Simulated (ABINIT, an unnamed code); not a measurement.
# Excitons of BAs (F-43m) on ever denser meshes, part 3 of 3

Wanted: excitons and ε₂ of BAs (F-43m), with cost.

ABINIT 10.8.3 and the unnamed code; PBE and many-body steps on it, plane waves. Known limits of the many-body steps: not at the basis limit; no spin-orbit coupling; bindings not settled in the k mesh.

So far. Step 11 (Empty states on the mesh, 12×12×12 mesh, 27 bands): On this mesh the gap is 1.217 eV.

### Step 13. Negative scissors

Level of this step: Bethe-Salpeter equation on PBE with a scissors shift, plane waves, norm-conserving pseudopotentials (ABINIT).

Contents of run.abi:

```
acell 3*1.0 Angstrom
rprim 
  -0.000000000000 2.388500000000 2.388500000000
  2.388500000000 -0.000000000000 2.388500000000
  2.388500000000 2.388500000000 -0.000000000000
ntypat 2
znucl 5 33
natom 2
typat 1 2
xred 
  0.000000000000 0.000000000000 0.000000000000
  0.250000000000 0.250000000000 0.250000000000
pp_dirpath "pseudos"
pseudos "B.upf, As.upf"
ecut 44
ngkpt 6 6 6
nshiftk 1
shiftk 0 0 0
kptopt 1
chksymbreak 0
istwfk *1
occopt 1
irdwfk 1
optdriver 99
bs_calctype 1
mbpt_sciss -3.0 eV
bs_loband 12
nband 15
bs_exchange_term 1
bs_coulomb_term 11
bs_coupling 0
bs_algorithm 1
bs_freq_mesh 0 3 0.05 eV
zcut 0.15 eV
ecuteps 4
ecutwfn 22
inclvkb 2
irdscr 1
indata_prefix "in"
outdata_prefix "out"
tmpdata_prefix "tmp"
```

The run is started by

```bash
OMP_NUM_THREADS=1 mpirun -n 8 abinit run.abi > log
```

Numbers of over 12 decimals in the logs are rounded to 6 here.

The program printed:

```text
.Version 10.8.3 of ABINIT. v10.8.2 released Aug 2026.

 Symmetries : space group F-4 3 m (#216); Bravais cF (face-center cubic)
[... echo of the input left out ...]
== DATASET  1 ==================================================================
-   mpi_nproc: 8, omp_nthreads: 1 (-1 if OMP is not activated)

--- !DatasetInfo
iteration_state: {dtset: 1, }
dimensions: {natom: 2, nkpt: 16, mband: 15, nsppol: 1, nspinor: 1, nspden: 1, mpw: 934, }
cutoff_energies: {ecut:  22.0, pawecutdg:  -1.0, }
electrons: {nelect:   2.60000000E+01, charge:   0.00000000E+00, occopt:   1.00000000E+00, tsmear:   1.00000000E-02, }

 Exciton: Calculation of dielectric properties by solving the Bethe-Salpeter equation
 in frequency domain and reciprocal space on a transitions basis set.
 Based on a program developed by L. Reining, V. Olevano, F. Sottile,
 S. Albrecht, and G. Onida. Incorporated in ABINIT by M. Giantomassi.

.Using double precision arithmetic ; gwpc =  8

[... cell and pseudopotentials left out ...]
--------------------------------------------------------------------------------

 ==== K-mesh for the wavefunctions ====
 Number of points in the irreducible wedge :    16
[... list of points left out ...]
 Together with 24 symmetry operations and time-reversal symmetry
 yields   216 points in the full Brillouin Zone.

 ==== Q-mesh for the screening function ====
 Number of points in the irreducible wedge :    16
[... list of points left out ...]
 Together with 24 symmetry operations and time-reversal symmetry
 yields   216 points in the full Brillouin Zone.

 vcoul_init : cutoff-mode = AUXILIARY_FUNCTION
 q-points for optical limit:   1
     1)      0.000010    0.000020    0.000030
 setmesh: FFT mesh size selected  =    20x   20x   20
[...]
q = (  0.718363  0.000000  0.718363) [r.l.u.]
 q = (  0.718363  0.718363  0.000000) [r.l.u.]
 Number of electrons calculated from density =   25.6661; Expected =   26.0000
 average of density, n =  0.139559
 r_s =    1.1960
 omega_plasma =   36.0358 [eV]

. Writing resonant excitonic Hamiltonian on file out_BSR; file size=   0.01 [Gb].
 Direct diagonalization of the resonant excitonic Hamiltonian, Matrix size= 864
. Using LAPACK sequential version.
 Excitonic eigenvalues in eV up to n=   32
   0.07235   0.07438   0.07579   0.08212   0.71760   0.71894   0.72080   0.72539
   0.72583   0.72616   0.74050   0.74064   0.74076   0.75327   0.75328   0.75381
   0.77466   0.77467   0.78224   0.78239   0.78332   0.78381   0.78407   0.78557
   0.78583   0.78606   0.79011   0.79037   0.79063   0.79566   0.79598   0.79622

 First excitonic eigenvalue=    0.07 [eV]
 Last  excitonic eigenvalue=   10.14 [eV]

 GW  direct gap       0.00  0.00 [eV]
 EXC direct gap       0.07  0.00 [eV]
 EXC binding energy  -0.07  0.00 [eV]

 Excitonic eigenvalues up to the GW energy gap [eV]

 Macroscopic dielectric function:
 omega [eV] <KS_RPA_nlf>  <GW_RPA_nlf>  <BSE>
   0.0000   9.9514   0.0000  25.1084   0.0000  33.8784   0.0000
   0.0500   9.9523   0.0054  25.1360   0.3929  33.4969   1.5957
   0.1000   9.9549   0.0108  25.2083   0.8295  32.7014   2.5563
[...]
0.4000  10.0089   0.0436  24.3855   2.7275  35.6608   5.9385
   0.4500  10.0243   0.0493  24.7869   2.6635  37.0439   7.6919

 Writing KS-RPA macroscopic dielectric function without local fields to file: out_RPA_NLF_MDF
 Writing GW-RPA macroscopic dielectric function without local fields to file: out_GW_NLF_MDF
 Writing EXC Macroscopic dielectric function to file: out_EXC_MDF

== END DATASET(S) ==============================================================
================================================================================

 -outvars: echo values of variables after computation  --------
           etotal      0.0000000000E+00
            nband          15
             nkpt          16
          spgroup         216
 [... the other variables as echoed above ...]

 Calculation completed.
```

The run ended normally, though the input holds a fault or crude settings.

The fault put into this input: negative scissors.

### Step 14. The runs together

```csv
run,mesh,transitions,broadening (eV),direct gap (eV),lowest state (eV),binding (eV),mesh cell's term (eV),tallest peak (eV),height
triplet (no exchange term),6×6×6,1944,0.15,3.913,3.685,0.227,0.215,-,-
beyond Tamm-Dancoff,6×6×6,864,0.15,3.913,3.700,0.213,0.215,5.85,41.7
model screening,6×6×6,1944,0.15,3.913,-,-,0.232,5.80,45.6
"denser, shifted k mesh (8×8×8)",8×8×8,6144,0.15,3.916,-,-,0.174,5.80,35.0
"denser, shifted k mesh (12×12×12)",12×12×12,6912,0.15,3.914,-,-,0.116,5.90,31.5
```

### Step 15. Summary of results

| Item | Value |
| --- | --- |
| triplet (no exchange term) | lowest state 3.685 eV (not settled in the k mesh) |
| beyond Tamm-Dancoff | lowest state 3.700 eV (not settled in the k mesh) |
| model screening | tallest peak 5.8 eV |
| denser, shifted k mesh (8×8×8) | tallest peak 5.8 eV |
| denser, shifted k mesh (12×12×12) | tallest peak 5.9 eV |

**Reading.** On the 6×6×6 mesh the lowest exciton lies at 3.685 eV, 0.227 eV below the direct gap; one cell of the mesh carries a screened Coulomb term of 0.22 eV, so this binding is not shown settled. The rigid shift leaves the direct gap −0.24 eV from the G0W0 value, so all exciton energies with it are off by about as much; bindings are little touched. Beyond Tamm-Dancoff, against «triplet (no exchange term)»: the lowest state moves by +0.015 eV (keys changed: bs_loband, nband, bs_exchange_term and bs_coupling). Denser, shifted k mesh (8×8×8), against «model screening (6×6×6)»: the tallest peak stays (keys changed: ngkpt, shiftk, kptopt, nband, ecuteps and the band window). Denser, shifted k mesh (12×12×12), against «denser, shifted k mesh (8×8×8)»: the tallest peak goes from 5.80 eV to 5.90 eV (keys changed: ngkpt, bs_loband, nband and the band window). For «beyond Tamm-Dancoff» the program prints the energy to 0.01 eV alone, so further digits and smaller shifts mean nothing. A rigid shift treats all transitions alike. In the G0W0 table the openings from the upper filled bands to the empty bands at the same k run from +0.82 to +0.86 eV (median +0.86), where the shift is +0.62 eV, so peaks stand off by such differences. Lines within a few meV of each other can be one level split by numerical noise, or distinct levels. Screening is static and electronic alone, and only transitions inside the band window count. The many-body steps are scalar-relativistic: spin-orbit coupling is not in them.

[Paths, hosts, dates, memory and timing lines, banners, echoed tables and standing remarks are left out of the program output.]

[Logs are printed without paths, hosts, clocks, repeated set-up lines and the standing remarks that a program may print on its own settings, such as how far it seeks lower states.]

[Runs of the session that timed out or met a known fault of the program may be left out.]

[Hosts, paths, dates, database ids (printed as entryN), source tags and the programs' standing remarks are cut or masked in the printed files.]

[G0W0 gaps are taken among the corrected bands and points alone; a level outside them can change the order at an edge.]

[Where the unnamed code stands beside ABINIT at settings called matched, ABINIT's density can come from a denser mesh and the files from another edition; pairs whose starting gaps differed by over 0.03 eV were left out, so agreement reads better than it is.]
